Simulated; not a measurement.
# Formation energy and levels of the substitutional impurity Na_Al in Al2O3 (R-3c)

Wanted: the transition levels of a substitutional impurity in Al2O3 (R-3c), from a cell of 80 host atoms with 1 Al taken out and 1 Na put in.

Calculated with an electronic-structure code; place-levels on PBEsol runs: charge-transition levels and formation energies with image-charge correction and potential alignment at the atomic sites; PAW set soft_1.

Experimental background.

“Multi-petahertz electron interference in Cr:Al2O3 solid-state material” (2018, pmc:5906618) quotes from earlier work for Al2O3, alpha (corundum) (high-purity reference sample): band gap (optical band gap of host from absorption) 8.7 eV [literature value quoted for a high-purity sample; optical absorption edge, temperature …].

## Step 1: Starting point

The cell holds 80 atoms: 31 Al, 1 Na and 48 O. Its edges and angles: a = 10.278 Å, b = 10.278 Å, c = 10.278 Å, α = 55.3°, β = 55.3°, γ = 55.3°. It derives from Al2O3 (space group R-3c). Nearest the centre at fractional (0.426, 0.426, 0.426): Na2 at 0.00 Å, O49 at 1.86 Å, O20 at 1.86 Å, O26 at 1.86 Å, O47 at 1.97 Å, O25 at 1.97 Å, O18 at 1.97 Å, Al1 at 2.66 Å.

The host's dielectric constants go in as inputs: (3.29, 3.29, 3.26) for the electrons alone, (9.66, 9.66, 11.75) with the ions, from a response run on this crystal (DFPT, PBEsol) at that run's own cell.

The cell's shortest repeat is 9.5 Å.

## Step 2: Charge states

Levels follow from differences of total energies between charge states, each relaxed by itself.

Random displacements of about 0.05 Å break the site symmetry at the start, so that the relaxation can reach a distorted minimum if there is one. Forces are taken at one point at (¼, ¼, ¼). The cell holds 2 electrons more than the neutral one, with a uniform background that keeps it neutral on the whole.

The sampling was tested on the host first: at the k-points planned (1x1x1 shifted 0.25 0.25 0.25) its energy lies 0.004 eV an atom from the dense-mesh value, under the bound of 0.02 eV set for this test; that bounds the host's error, not the defect's.

One of the inputs; charge, spin and start change from state to state.

Input file qm2.relax/input.yaml:

```yaml
crystal:
  lattice:
    - [4.77330533, 2.75586912, 8.67524507]
    - [-4.77330533, 2.75586912, 8.67524507]
    - [0.0, -5.51173823, 8.67524507]
  atoms:
    - { symbol: Al, position: [0.3239766, 0.3239766, 0.3239766] }
    - { symbol: Na, position: [0.4260234, 0.4260234, 0.4260234] }
[... 8 atom lines left out ...]
    - { symbol: Al, position: [0.3239766, 0.3239766, 0.8239766] }
[... 4 atom lines left out ...]
    - { symbol: O, position: [0.47208415, 0.125, 0.77791585] }
[... 1 atom line left out ...]
    - { symbol: O, position: [0.375, 0.22208415, 0.52791585] }
[... 1 atom line left out ...]
    - { symbol: O, position: [0.27791585, 0.47208415, 0.625] }
    - { symbol: Al, position: [0.3239766, 0.8239766, 0.3239766] }
[... 3 atom lines left out ...]
    - { symbol: O, position: [0.22208415, 0.52791585, 0.375] }
    - { symbol: O, position: [0.47208415, 0.625, 0.27791585] }
[... 2 atom lines left out ...]
    - { symbol: O, position: [0.125, 0.77791585, 0.47208415] }
[... 3 atom lines left out ...]
    - { symbol: Al, position: [0.0739766, 0.5739766, 0.5739766] }
[... 4 atom lines left out ...]
    - { symbol: O, position: [0.375, 0.72208415, 0.52791585] }
[... 2 atom lines left out ...]
    - { symbol: Al, position: [0.8239766, 0.3239766, 0.3239766] }
[... 5 atom lines left out ...]
    - { symbol: O, position: [0.52791585, 0.375, 0.22208415] }
[... 1 atom line left out ...]
    - { symbol: O, position: [0.625, 0.27791585, 0.47208415] }
    - { symbol: O, position: [0.77791585, 0.47208415, 0.125] }
[... 2 atom lines left out ...]
    - { symbol: Al, position: [0.5739766, 0.0739766, 0.5739766] }
[... 3 atom lines left out ...]
    - { symbol: O, position: [0.52791585, 0.375, 0.72208415] }
[... 5 atom lines left out ...]
    - { symbol: Al, position: [0.5739766, 0.5739766, 0.0739766] }
[... 1 atom line left out ...]
    - { symbol: O, position: [0.72208415, 0.52791585, 0.375] }
[... 14 atom lines left out ...]
    - { symbol: O, position: [0.77791585, 0.97208415, 0.625] }
  host:
    repeats: [2, 2, 2]
    atoms:
      - { symbol: Al, position: [0.6479532, 0.6479532, 0.6479532] }
      - { symbol: Al, position: [0.8520468, 0.8520468, 0.8520468] }
      # ... 8 more atoms of the perfect host
total_charge: -2
basis:
  ecutwfc: 420
  xc_grid: 2
hamiltonian:
  xc: pbesol
  pseudopotentials: { kind: paw, paw: { folder: soft_1 }, xc_functional: pbe }
kpoints:
  mp_grid: { grid: [1, 1, 1], shift: [0.25, 0.25, 0.25] }
scf:
  occupations: { method: fixed }
  max_iter: 60
output:
  forces: true
  charged_corrections:
    epsilon: [3.29, 3.29, 3.26]
    static_epsilon: [9.66, 9.66, 11.75]
    defect_position: [0.426023, 0.426023, 0.426023]
relax:
  f_tol: 0.02
  max_steps: 80
  random_displacement: { amplitude: 0.05, seed: 1172 }
checkpoint:
  write: "../qm2.relax.run"
  compress: false
  write_wavefunctions: true
  write_every: 100000
```

Launch:

```bash
dft run input.yaml --threads 4 --pin off --max-ram 7536MiB --backend cpu --events-out ev --progress --plain --runs-dir out
```

The relaxed structure is kept and the sampling changed to a 2×2×2 shifted mesh.

The run of this state that the levels use, under PBEsol:

Input file qm2.point/input.yaml:

```yaml
crystal:
  checkpoint: "../qm2.relax.run"
  host: checkpoint
total_charge: -2
basis:
  ecutwfc: 420
  xc_grid: 2
hamiltonian:
  xc: pbesol
  pseudopotentials: { kind: paw, paw: { folder: soft_1 }, xc_functional: pbe }
kpoints:
  mp_grid: { grid: [2, 2, 2], shift: [0.5, 0.5, 0.5] }
scf:
  occupations: { method: fermi_dirac, width: 0.01 }
  max_iter: 60
output:
  forces: true
  eigenvalues: true
  charged_corrections:
    epsilon: [3.29, 3.29, 3.26]
    static_epsilon: [9.66, 9.66, 11.75]
    defect_position: [0.426023, 0.426023, 0.426023]
  eigenstates: { localisation: true }
  populations: true
checkpoint:
  read: "../qm2.relax.run"
  write: "../qm2.point.run"
  compress: false
  write_wavefunctions: false
  write_every: 100000
```

Relaxations under PBEsol at one point at (¼, ¼, ¼); times on 4 threads of Arm Neoverse V2, shared host:

```
charge  moment (μB)  occupations        outcome  steps  largest displacement against the far atoms (Å)     time
    −2            0        fixed      converged      6                                            0.23     42 s
    −1            1        fixed      converged      6                                            0.26  3.1 min
     0            0        fixed  not converged      -                                               -     24 s
     0            0  fermi-dirac      converged      7                                            0.27     66 s
     0            2        fixed      converged      8                                            0.28    3 min
    +1            1        fixed      converged     13                                            0.30  4.8 min
    +1            3        fixed      converged      9                                            0.30  3.4 min
```

Single points under PBEsol at a 2×2×2 shifted mesh; times on 4 threads of Arm Neoverse V2, shared host:

```
charge  moment (μB)  occupations    outcome     time
    −2            0  fermi-dirac  converged     53 s
    −1            1  fermi-dirac  converged  2.4 min
     0            0  fermi-dirac  converged     56 s
     0            2  fermi-dirac  converged  2.8 min
    +1            1  fermi-dirac  converged  2.5 min
    +1            3  fermi-dirac  converged  3.2 min
```

Distances (Å) from Na2 to the nearest atoms after relaxation with PBEsol:

```
charge  moment (μB)      1.      2.      3.      4.      5.      6.
    −2            0  O 2.03  O 2.03  O 2.03  O 2.22  O 2.22  O 2.22
    −1            1  O 2.04  O 2.04  O 2.04  O 2.23  O 2.23  O 2.23
     0            0  O 2.05  O 2.05  O 2.05  O 2.23  O 2.23  O 2.23
     0            2  O 2.06  O 2.06  O 2.06  O 2.23  O 2.23  O 2.23
    +1            1  O 2.07  O 2.07  O 2.07  O 2.23  O 2.24  O 2.26
    +1            3  O 2.07  O 2.07  O 2.07  O 2.24  O 2.24  O 2.24
```

## Step 3: place-levels, PBEsol

A charged cell interacts with its images and the background, and its potential has another zero than the host's. place-levels removes the first by a point-charge model, screened by the static dielectric constant since the ions have relaxed around the charge, and the second by comparing potentials at atoms far from the defect.

The host is a run of the defect-free crystal in the same cutoffs, grids and k-points, so that basis and sampling errors cancel in part in the differences. The host is run in a cell of 10 atoms on a matching mesh. Its band edges are searched through the zone by a band path, so the gap is smaller than, or equal to, that on the mesh. Chemical potentials are energies per atom of Al (fcc) and Na (bcc), run with the same functional and cutoff.

Input file levels.point.yaml:

```yaml
host:
  run: host.point.run
states: [qm2.point.run, qm1_M1.point.run, q0.point.run, q0_M2.point.run, qp1_M1.point.run, qp1_M3.point.run]
geometry_from:
  qm2.point.run: qm2.relax.run
  qm1_M1.point.run: qm1_M1.relax.run
  q0.point.run: q0.relax_smeared.run
  q0_M2.point.run: q0_M2.relax.run
  qp1_M1.point.run: qp1_M1.relax.run
  qp1_M3.point.run: qp1_M3.relax.run
  host.point.run: host.relax.run
chemical_potentials:
  Al:
    energy: -524.554572
    dataset: <sha256 of the dataset>
  Na:
    energy: -1475.868459
    dataset: <sha256 of the dataset>
epsilon: [3.29, 3.29, 3.26]
static_epsilon: [9.66, 9.66, 11.75]
vertical:
  - { from: qm2.point.run, to: qm2.point_neutral.run }
  - { from: qm1_M1.point.run, to: qm1_M1.point_neutral.run }
  - { from: qp1_M1.point.run, to: qp1_M1.point_neutral.run }
  - { from: qp1_M3.point.run, to: qp1_M3.point_neutral.run }
```

Launch:

```bash
dft place-levels levels.point.yaml -- --threads 4 --pin off --max-ram 7536MiB
```

Numbers of over 12 decimals in the logs are rounded to 6 here.

The log of the run:

```text
[... repeated set-up lines and file paths are left out, and long positions are rounded to six places ...]
(+1/0) 0.000 eV above the valence edge (-0.020 eV without the band-filling correction), 6.038 eV under the conduction edge
(0/-1) 0.523 eV above the valence edge, 5.515 eV under the conduction edge
(-1/-2) 1.049 eV above the valence edge, 4.989 eV under the conduction edge
formation energy of charge +1: +8.842 eV with the Fermi level at the valence edge
formation energy of charge 0: +8.842 eV with the Fermi level at the valence edge
formation energy of charge -1: +9.365 eV with the Fermi level at the valence edge
formation energy of charge -2: +10.414 eV with the Fermi level at the valence edge
vertical -2 to 0: no energy, since no alignment is typed
  the change from vertical[0].from (qm2.point.run) to vertical[0].to (qm2.point_neutral.run): by its potential at epsilon [3.29, 3.29, 3.26] it stands at 0.479 0.479 0.480, with an rms radius of about 4.2 Å (2.4 2.4 2.4 Å across the planes of the cell's [...]
vertical -1 to 0: no energy, since no alignment is typed
  the change from vertical[1].from (qm1_M1.point.run) to vertical[1].to (qm1_M1.point_neutral.run): by its potential at epsilon [3.29, 3.29, 3.26] it stands at 0.452 0.447 0.449, with an rms radius of about 4.3 Å (2.5 2.5 2.5 Å across the planes of the cell's [...]
vertical +1 to 0: no energy, since no alignment is typed
  the change from vertical[2].from (qp1_M1.point.run) to vertical[2].to (qp1_M1.point_neutral.run): by its potential at epsilon [3.29, 3.29, 3.26] it stands at 0.449 0.466 0.458, with an rms radius of about 3.6 Å (2.2 2.0 2.1 Å across the planes of the cell's [...]
vertical +1 to 0: no energy, since no alignment is typed
[...]
of vertical[0].from (qm2.point.run): its displacements don't fall off away from the defect: farther atoms stand 0.012 Å off the host's places. [...]
  vertical[0].to (qm2.point_neutral.run): levels filled in part (TS 0.021 eV): its energy is of no whole electron's
  of vertical[0].to (qm2.point_neutral.run): its displacements don't fall off away from the defect: farther atoms stand 0.012 Å off the host's places. [...]
  vertical[1].from (qm1_M1.point.run): levels filled in part (TS 0.007 eV): its energy is of no whole electron's
  of vertical[1].from (qm1_M1.point.run): it parts from the run at its places by a charge that spreads by about 2.5 Å along one vector (1.4 Å or more is wide), by its potential at epsilon [3.29, 3.29, 3.26], taken for that of held ions (one typed too small [...]
  vertical[1].to (qm1_M1.point_neutral.run): levels filled in part (TS 0.018 eV): its energy is of no whole electron's
  vertical[2].from (qp1_M1.point.run): levels filled in part (TS 0.005 eV): its energy is of no whole electron's
  of vertical[2].from (qp1_M1.point.run): its displacements don't fall off away from the defect: farther atoms stand 0.018 Å off the host's places. [...]
  vertical[2].to (qp1_M1.point_neutral.run): levels filled in part (TS 0.017 eV): its energy is of no whole electron's
  of vertical[2].to (qp1_M1.point_neutral.run): its displacements don't fall off away from the defect: farther atoms stand 0.018 Å off the host's places. [...]
  vertical[3].from (qp1_M3.point.run): levels filled in part (TS 0.009 eV): its energy is of no whole electron's
  of vertical[3].from (qp1_M3.point.run): its displacements don't fall off away from the defect: farther atoms stand 0.019 Å off the host's places. [...]
  vertical[3].to (qp1_M3.point_neutral.run): levels filled in part (TS 0.018 eV): its energy is of no whole electron's
  of vertical[3].to (qp1_M3.point_neutral.run): its displacements don't fall off away from the defect: farther atoms stand 0.019 Å off the host's places. [...]
```

Run time: 0.57 s. Hardware: 4 threads of Arm Neoverse V2, shared host.

Levels between the charges placed, in eV above the valence top:

```
        gap (eV)  (+1/0)  (0/−1)  (−1/−2)
PBEsol      6.04    0.00    0.52     1.05
```

Corrections by state:

```
charge  moment (μB)  image terms and alignment (eV)  band filling (eV)                                ε used  over the lowest of its charge, as the program ranks them, band filling apart (eV)
    +1          3.0                           0.050             -0.020  principal values (9.66, 9.66, 11.75)                                                                              0.000
     0          2.0                           0.000                  -                                     -                                                                              0.000
    −1          1.0                           0.325                  -  principal values (9.66, 9.66, 11.75)                                                                              0.000
    −2          0.0                           1.040                  -  principal values (9.66, 9.66, 11.75)                                                                              0.000
    +1          1.0                           0.053                  -  principal values (9.66, 9.66, 11.75)                                                                              0.049
     0          0.0                           0.000                  -                                     -                                                                              0.135
```

The charged structures listed were also run neutral, and place-levels reads from each pair, by the potential or the spins, how wide the charge is by which they differ; that can be the carrier of either run.

```
charge  rms radius (Å)  spread where it is widest against the cell (Å)  wide from (Å)  reading
    +1             3.6                                            2.09           1.36     wide
    −1             4.3                                            2.48           1.36     wide
    −2             4.2                                            2.40           1.36     wide
```

The neutral runs of these pairs need not share the spin of the lowest neutral state, and very wide values only mean spread over the cell.

From the program's caveats on the states, each cut to its opening words:

- charge +1 (3 μB): it parts from the run at its places by a charge that spreads by about 2.1 Å along one vector (1.4 Å or more is wide), by its potential at epsilon [3.29, 3.29, [...]
- charge +1 (3 μB): a band-filling correction moves a carrier to the host's band edge, which changes its energy by -0.020 eV
- charge +1 (3 μB): its displacements don't fall off away from the defect: farther atoms stand 0.019 Å off the host's places
- charge 0 (2 μB): its displacements don't fall off away from the defect: farther atoms stand 0.017 Å off the host's places
- charge −1 (1 μB): it parts from the run at its places by a charge that spreads by about 2.5 Å along one vector (1.4 Å or more is wide), by its potential at epsilon [3.29, 3.29, [...]
- charge −2: it parts from the run at its places by a charge that spreads by about 2.4 Å along one vector (1.4 Å or more is wide), by its potential at epsilon [3.29, 3.29, [...]
- charge −2: its displacements don't fall off away from the defect: farther atoms stand 0.012 Å off the host's places
- charge +1 (1 μB): it parts from the run at its places by a charge that spreads by about 2.2 Å along one vector (1.4 Å or more is wide), by its potential at epsilon [3.29, 3.29, [...]
- charge +1 (1 μB): the far atoms show a dipole or second moment of the defect's charge, for which the correction takes or leaves out 0.06 eV: further moments aren't read, and the [...]
- charge +1 (1 μB): its displacements don't fall off away from the defect: farther atoms stand 0.018 Å off the host's places

Chemical potentials of the elements' reference phases, run alike. Formation energies (elemental references), with the Fermi level at the valence top and at the conduction bottom (gap 6.04 eV):

```
charge  at valence top (eV)  at conduction bottom (eV)  correction included (eV)
    +1                 8.84                      14.88                      0.03
     0                 8.84                       8.84                      0.00
    −1                 9.37                       3.33                      0.32
    −2                10.41                      -1.66                      1.04
```

| Fermi level (eV) | lowest formation energy (eV) |
| --- | --- |
| 0.00 | 8.84 |
| 0.55 | 8.82 |
| 1.10 | 8.22 |
| 1.65 | 7.12 |
| 2.19 | 6.03 |
| 2.74 | 4.93 |
| 3.30 | 3.82 |
| 3.84 | 2.73 |
| 4.39 | 1.63 |
| 4.94 | 0.53 |
| 5.49 | -0.57 |
| 6.04 | -1.66 |

## Step 4: Summary of results

```yaml
gap_of_the_host: 6.04 eV (PBEsol)
level_plus_1_over_0: 0.00 eV above the valence top (-0.02 eV above the valence top without the band-filling term)
level_0_minus_1: 0.52 eV above the valence top
level_minus_1_minus_2: 1.05 eV above the valence top
lowest_of_the_charges_placed_just_above_the_valence_top_0p02_ev: 0
lowest_of_the_charges_placed_just_below_the_conduction_bottom_0p02_ev: −2
lowest_formation_energy_at_mid_gap_of_the_charges_run_elemental_references: 4.38 eV
```

What this shows: Of the charges placed (−2, −1, 0 and +1), the lowest changes at 0.52 eV (0/−1) and 1.05 eV (−1/−2) above the valence top, in a gap of 6.04 eV. Charges below −2 were not placed, so these runs say nothing of levels that involve them. States placed: +1 at 3 μB and 1 μB; 0 at 2 μB and 0 μB; −1 at 1 μB; −2 at 0 μB. Other spin states or structures, where not listed, weren't placed. The program finds carriers beyond a band edge of the host and adds a band-filling term at charge +1 (-0.02 eV); steps to such a charge show no bound level, and a defect level inside a band would be read the same way. Na is taken at its element; compounds, which aren't counted here, bound the chemical potentials and would shift these formation energies. Limits: PBEsol makes the gap too small and tends to spread out bound carriers; where a gas molecule sets a chemical potential or the host's formation energy, its binding is uncorrected; force components of up to 0.16 eV/Å remain in a run at the final settings.

Comparison with the measured values:

```
                                                                                                 quantity  measured           PBEsol
band gap (least gap of the host; the measured gap is an optical one, which needn't be the least gap) (eV)       8.7  6.04 (-2.66 eV)
```

Measured values from pmc:5906618 (2018).

Verdict: The band gap is off by -2.66 eV: a clear miss. Local and semilocal functionals usually give gaps below the measured ones. An optical gap can lie under the band gap by the exciton's binding. Zero-point and thermal motion shift the measured gap.

[Logs are printed without paths, hosts, clocks, repeated set-up lines and the standing remarks that a program may print on its own settings, such as how far it seeks lower states.]

[Hosts, paths, dates, database ids (printed as entryN), source tags and the programs' standing remarks are cut or masked in the printed files.]

[Where a table of states has a column of steps, it counts the stored structures, which are thinned; the runs took as many ionic steps or more.]

[A defect's name tells the site on which it was built; relaxed atoms can leave that site.]

[For some hosts the program warned that the k-mesh of the response run may be too coarse for force constants and the static dielectric constant; such warnings are not shown here.]
